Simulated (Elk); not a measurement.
**Dielectric function and optical constants of TePb**

Wanted: where TePb starts to absorb, how strongly, and its refractive index.

Method: DFT, PBE, all-electron APW+lo, Dirac cores, scalar-relativistic bands, independent-particle optical response without local fields, in Elk 11.2.3 (patched build).

### 1. The structure

The structure is cubic, space group Fm-3m (No. 225). The conventional cell has a = 6.462 Å, b = 6.462 Å, c = 6.462 Å, α = 90.00°, β = 90.00°, γ = 90.00°. Nearest to Pb lie 6 Te at 3.23 Å. Nearest to Te lie 6 Pb at 3.23 Å. Farther neighbours and most contacts between anions are not listed.

### 2. Ground state

The self-consistent density comes first; it also tells whether there is a gap, which decides the occupations and the need for a Drude term.

This step: DFT, PBE, all-electron APW+lo, Dirac cores, scalar-relativistic bands, ground state (Elk 11.2.3 (patched build)).

The input, elk.in:

```
tasks
  0
  120

xctype
  20

nempty
  10

lorbcnd
  .true.

rgkmax
  7.0

swidth
  0.0018375

maxscl
  100

epsengy
  1e-05

sppath
  './'

avec
  0.000000000000 6.105705108666 6.105705108666
  6.105705108666 0.000000000000 6.105705108666
  6.105705108666 6.105705108666 0.000000000000

atoms
  2
  'Pb.in'
  1
  0.000000000000 0.000000000000 0.000000000000   0.000 0.000 0.000
  'Te.in'
  1
  0.500000000000 0.500000000000 0.500000000000   0.000 0.000 0.000

ngridk
  8 8 8
```

On the command line:

```sh
$ OMP_NUM_THREADS=4 elk
```

Numbers of over 12 decimals in the logs are rounded to 6 here.

Log:

```text
┌─────────────────────────┐
│ Elk code version 11.2.3 │
└─────────────────────────┘

All units are atomic (Hartree, Bohr, etc.)

┌─────────────────────────────────────────────────┐
│ Ground-state run starting from atomic densities │
└─────────────────────────────────────────────────┘

Lattice vectors :
   0.000000000       6.105705109       6.105705109
   6.105705109       0.000000000       6.105705109
   6.105705109       6.105705109       0.000000000

Reciprocal lattice vectors :
 -0.5145339642      0.5145339642      0.5145339642
  0.5145339642     -0.5145339642      0.5145339642
  0.5145339642      0.5145339642     -0.5145339642

Unit cell volume      :    455.2369142
Brillouin zone volume :   0.5448815896

Muffin-tin inner radius fraction :   0.1000000000E-01

Nuclei treated as point charges

Species : 1 (Pb)
 parameters loaded from : Pb.in
 name : lead
 nuclear charge    :   -82.00000000
 electronic charge :    82.00000000
 atomic mass :    377702.4943
 muffin-tin radius :    2.800000000
 number of radial points in muffin-tin :   1393
 inner part over the whole radius :   0.9993555083E-02
 number on inner part of muffin-tin    :   1001
 approximate nuclear radius :   0.1047603524E-03
 number of mesh points to nuclear radius :    525
 atomic positions (lattice), magnetic fields (Cartesian) :
  1 :   0.00000000  0.00000000  0.00000000    0.00000000  0.00000000  0.00000000

Species : 2 (Te)
 parameters loaded from : Te.in
 name : tellurium
 nuclear charge    :   -52.00000000
 electronic charge :    52.00000000
 atomic mass :    232600.5708
 muffin-tin radius :    2.600000000
 number of radial points in muffin-tin :   1193
 inner part over the whole radius :   0.9992174838E-02
 number on inner part of muffin-tin    :    851
 approximate nuclear radius :   0.8944870508E-04
 number of mesh points to nuclear radius :    430
 atomic positions (lattice), magnetic fields (Cartesian) :
  1 :   0.50000000  0.50000000  0.50000000    0.00000000  0.00000000  0.00000000

Total number of atoms per unit cell :    2
Total muffin-tin volume :    165.5744992
 ratio of muffin-tin to unit cell volume :   0.3637106176

Spin treatment :
 spin-unpolarised

Number of Bravais lattice symmetries :   48
Number of crystal symmetries         :   48
Crystal has inversion symmetry
Real symmetric eigensolver will be used

k-point grid :      8     8     8
k-point offset :    0.000000000       0.000000000       0.000000000
k-point set is reduced with full crystal symmetry group
Total number of k-points :       29

Muffin-tin radius times maximum |G+k| :    7.000000000
 using average radius
Maximum |G+k| for APW functions       :    2.592592593
Maximum (1/2)|G+k|²                   :    3.360768176
Maximum |G| for potential and density :    12.00000000
Constant for pseudocharge density :    8
 order of it for each species :   15  15
 order of it for pair densities of each species (exact exchange by exxq0 0: 15) :   10   9
Radial integration step length :    1

G-vector grid sizes :     35    35    35
Number of G-vectors :    13323

Maximum angular momentum used for
 APW functions            :    8
 outer part of muffin-tin :    6
 inner part of muffin-tin :    2

Total nuclear charge    :   -134.0000000
Total core charge       :    104.0000000
Total valence charge    :    30.00000000
Total excess charge     :    0.000000000
Total electronic charge :    134.0000000

Effective Wigner radius, rₛ :   0.9325698152

Number of empty states         :     20
Total number of valence states :     36
Total number of core states    :    104

Conduction state local-orbitals added automatically
Third-order local-orbitals added for an l without core states : F
Total number of local-orbitals :    128

Exchange-correlation functional :     20     0     0
 Perdew-Burke-Ernzerhof, Phys. Rev. Lett. 77, 3865 (1996)
 gradient requirement :    1
 generalised gradient approximation (GGA)

Smearing type :    3
 Fermi-Dirac
Smearing width :   0.1837500000E-02
Effective electronic temperature (K) :    580.2366081

Mixing type :    3
 Broyden mixing, J. Phys. A: Math. Gen. 17, L317 (1984)

Kohn-Sham potential initialised from atomic data

┌──────────────────────────────┐
│ Self-consistent loop started │
└──────────────────────────────┘

┌─────────────────┐
│ Loop number : 1 │
└─────────────────┘

Energies :
 Fermi                       :     0.75143138036721E-01
 sum of occupied eigenvalues :     -17091.189404519
 electron kinetic            :      31558.290919273
 core electron kinetic       :      31261.734873944
 Coulomb                     :     -58717.960183701
 Coulomb potential           :     -47897.218203962
 nuclear-nuclear             :     -2150.4200062239
 electron-nuclear            :     -65272.218115456
 Hartree                     :      8704.6779379796
 Madelung                    :     -34769.351081720
 xc potential                :     -752.26211982999
 exchange                    :     -558.64259535568
 correlation                 :     -7.861593
 electron entropic           :    -0.28695627979241E-06
 total energy                :     -27726.173453352

Density of states at Fermi energy :   0.9895547507E-02
 (states/Hartree/unit cell)

Estimated indirect band gap :   0.2745258130E-01
 from k-point 5 to k-point 5
Estimated direct band gap   :   0.2745258130E-01
 at k-point 5

Charges :
 core                        :    104.0000000
 valence                     :    30.00000000
 interstitial                :    3.855896840
 muffin-tins (core leakage)
  species : 1 (Pb)
   atom 1                    :    80.07916955     (  0.1220391144E-02)
  species : 2 (Te)
   atom 1                    :    50.06493361     (  0.4034631270E-03)
 total in muffin-tins        :    130.1441032
 total calculated charge     :    133.9983626
 total charge                :    134.0000000
 error                       :   0.1637365277E-02

┌─────────────────┐
│ Loop number : 2 │
└─────────────────┘

Energies :
 Fermi                       :     0.76164064646109E-01
 sum of occupied eigenvalues :     -17091.083851785
 electron kinetic            :      31557.334147367
 core electron kinetic       :      31260.955417930
 Coulomb                     :     -58717.963858451
 Coulomb potential           :     -47897.171559125
 nuclear-nuclear             :     -2150.4200062239
 electron-nuclear            :     -65272.269980464
 Hartree                     :      8704.7261282366
 Madelung                    :     -34769.378078888
 xc potential                :     -751.24644002709
 exchange                    :     -558.64306135796
 correlation                 :     -7.861620
 electron entropic           :    -0.28946981781829E-06
 total energy                :     -27727.134392644

Density of states at Fermi energy :   0.9989689226E-02
 (states/Hartree/unit cell)

Estimated indirect band gap :   0.2741999279E-01
 from k-point 5 to k-point 5
Estimated direct band gap   :   0.2741999279E-01
 at k-point 5

Charges :
 core                        :    104.0000000
 valence                     :    30.00000000
 interstitial                :    3.855988531
 muffin-tins (core leakage)
  species : 1 (Pb)
   atom 1                    :    80.08147174     (  0.1219474713E-02)
  species : 2 (Te)
   atom 1                    :    50.06253973     (  0.4035164024E-03)
 total in muffin-tins        :    130.1440115
 total calculated charge     :    133.9983635
 total charge                :    134.0000000
 error                       :   0.1636493174E-02

RMS change in Kohn-Sham potential (target) :   0.1613203621     (  0.1000000000E-05)
Absolute change in total energy (target)   :   0.9609392927     (  0.1000000000E-04)

[... 14 loops left out ...]

┌──────────────────┐
│ Loop number : 17 │
└──────────────────┘

Energies :
 Fermi                       :     0.192700
 sum of occupied eigenvalues :     -17076.777426564
 electron kinetic            :      31558.215805020
 core electron kinetic       :      31260.412644293
 Coulomb                     :     -58717.280387472
 Coulomb potential           :     -47894.107214942
 nuclear-nuclear             :     -2150.4200062239
 electron-nuclear            :     -65273.766594929
 Hartree                     :      8706.9062136808
 Madelung                    :     -34770.226780001
 xc potential                :     -740.88601664246
 exchange                    :     -558.66129221774
 correlation                 :     -7.862377
 electron entropic           :    -0.39523952747873E-06
 total energy                :     -27725.588251594

Density of states at Fermi energy :   0.1363832709E-01
 (states/Hartree/unit cell)

Estimated indirect band gap :   0.2659344236E-01
 from k-point 5 to k-point 5
Estimated direct band gap   :   0.2659344236E-01
 at k-point 5

Charges :
 core                        :    104.0000000
 valence                     :    30.00000000
 interstitial                :    3.819897752
 muffin-tins (core leakage)
  species : 1 (Pb)
   atom 1                    :    80.21377711     (  0.1173098036E-02)
  species : 2 (Te)
   atom 1                    :    49.96632514     (  0.4007339743E-03)
 total in muffin-tins        :    130.1801022
 total calculated charge     :    133.9984105
 total charge                :    134.0000000
 error                       :   0.1589524191E-02

RMS change in Kohn-Sham potential (target) :   0.8374982199E-08 (  0.1000000000E-05)
Absolute change in total energy (target)   :   0.2258009772E-05 (  0.1000000000E-04)

Convergence targets achieved

┌──────────────────┐
│ Loop number : 18 │
└──────────────────┘

Energies :
 Fermi                       :     0.192700
 sum of occupied eigenvalues :     -17076.777426609
 electron kinetic            :      31558.215804997
 core electron kinetic       :      31260.412644262
 Coulomb                     :     -58717.280387465
 Coulomb potential           :     -47894.107214941
 nuclear-nuclear             :     -2150.4200062239
 electron-nuclear            :     -65273.766594897
 Hartree                     :      8706.9062136567
 Madelung                    :     -34770.226779994
 xc potential                :     -740.88601666435
 exchange                    :     -558.66129221672
 correlation                 :     -7.862377
 electron entropic           :    -0.39523958431978E-06
 total energy                :     -27725.588251608

Density of states at Fermi energy :   0.1363832923E-01
 (states/Hartree/unit cell)

Estimated indirect band gap :   0.2659344184E-01
 from k-point 5 to k-point 5
Estimated direct band gap   :   0.2659344184E-01
 at k-point 5

Charges :
 core                        :    104.0000000
 valence                     :    30.00000000
 interstitial                :    3.819897754
 muffin-tins (core leakage)
  species : 1 (Pb)
   atom 1                    :    80.21377711     (  0.1173098034E-02)
  species : 2 (Te)
   atom 1                    :    49.96632514     (  0.4007339757E-03)
 total in muffin-tins        :    130.1801022
 total calculated charge     :    133.9984105
 total charge                :    134.0000000
 error                       :   0.1589524192E-02

┌──────────────────────────────┐
│ Self-consistent loop stopped │
└──────────────────────────────┘

Warning : core states of species 1 leak from the muffin-tin :   0.1173098034E-02

Warning : core states of species 2 leak from the muffin-tin :   0.4007339757E-03

Wrote STATE.OUT
```

It took 9.8 s on 4 threads of Intel Xeon Platinum 8375C at 2.90GHz (Ice Lake), shared host; peak memory 0.12 GiB.

Read-outs, printed or worked out from the files:

| Quantity | Value |
| --- | --- |
| total energy | -27726 Ha |
| Fermi energy | 5.244 eV |
| DOS at the Fermi level | 5.01e-4 states/eV/cell |
| gap on the k-mesh | 0.7236 eV |
| direct gap on the mesh | 0.7236 eV |

There is a gap, 0.72 eV on this mesh (points off the mesh can give less), so no carriers' term is needed.

### 3. Independent particles

With the density converged, the vertical transitions are summed over the zone.

This step: DFT, PBE, all-electron APW+lo, Dirac cores, scalar-relativistic bands, independent-particle optical response without local fields (Elk 11.2.3 (patched build)).

Changes to elk.in since step 2:

```diff
@@ -1,4 +1,6 @@
 tasks
-  0
-  120
+  121
+
+optcomp
+  1 1
 
@@ -17,9 +19,7 @@
 swidth
-  0.0018375
+  0.0055124
 
-maxscl
-  100
-
-epsengy
-  1e-05
+wplot
+  400 100 0
+  0.0 0.51449
```

On the command line:

```sh
$ OMP_NUM_THREADS=4 elk
```

Log:

```text
┌─────────────────────────────────┐
│ Elk code version 11.2.3 started │
└─────────────────────────────────┘

Info(readinput): the functional depends on the density's gradient
 muffin-tin radial points multiplied by    2.00000
 (not where nrmtscf is given)

┌────────────────────┐
│ Current task : 121 │
└────────────────────┘

Info(dielectric):
 dielectric tensor written to EPSILON_ij.OUT
 optical conductivity written to SIGMA_ij.OUT
 for components
  i = 1, j = 1

┌──────────────────┐
│ Elk code stopped │
└──────────────────┘
```

Wall time 0.98 s (4 threads); peak memory 0.05 GiB.

This step gave:

```
electronic dielectric constant ε∞, mean over x, y and z (by symmetry where fewer were run) : 30.09
```

Sum at mesh points, not converged in k; values under the direct gap are tails of Lorentzian lines. Table of Im ε, E ∥ x by photon energy; read off at these points:

```
photon energy (eV)  Im ε, E ∥ x
               0.0            0
               0.5         1.73
               1.0         6.33
               1.5         27.2
               2.0         73.8
               2.5         30.0
               3.0         11.9
               3.5         7.65
               4.0         4.29
               4.5         2.95
               5.0         2.15
               5.5         3.34
               6.0         3.64
               6.5         4.39
               7.0         4.02
               7.5         3.40
               8.0         2.21
               8.5         1.58
               9.0         1.95
               9.5         1.98
              10.0         1.33
              10.5         1.16
              11.0        0.962
              11.5        0.966
              12.0        0.625
              12.5        0.788
              13.0        0.550
              13.5        0.521
```

[end of part 1 of 2]

[Machine, clock and banner lines and Python warnings are left out of the logs.]

[Logs are printed without paths, hosts, clocks, repeated set-up lines and the standing remarks that a program may print on its own settings, such as how far it seeks lower states.]

[Hosts, paths, dates, database ids (printed as entryN), source tags and the programs' standing remarks are cut or masked in the printed files.]
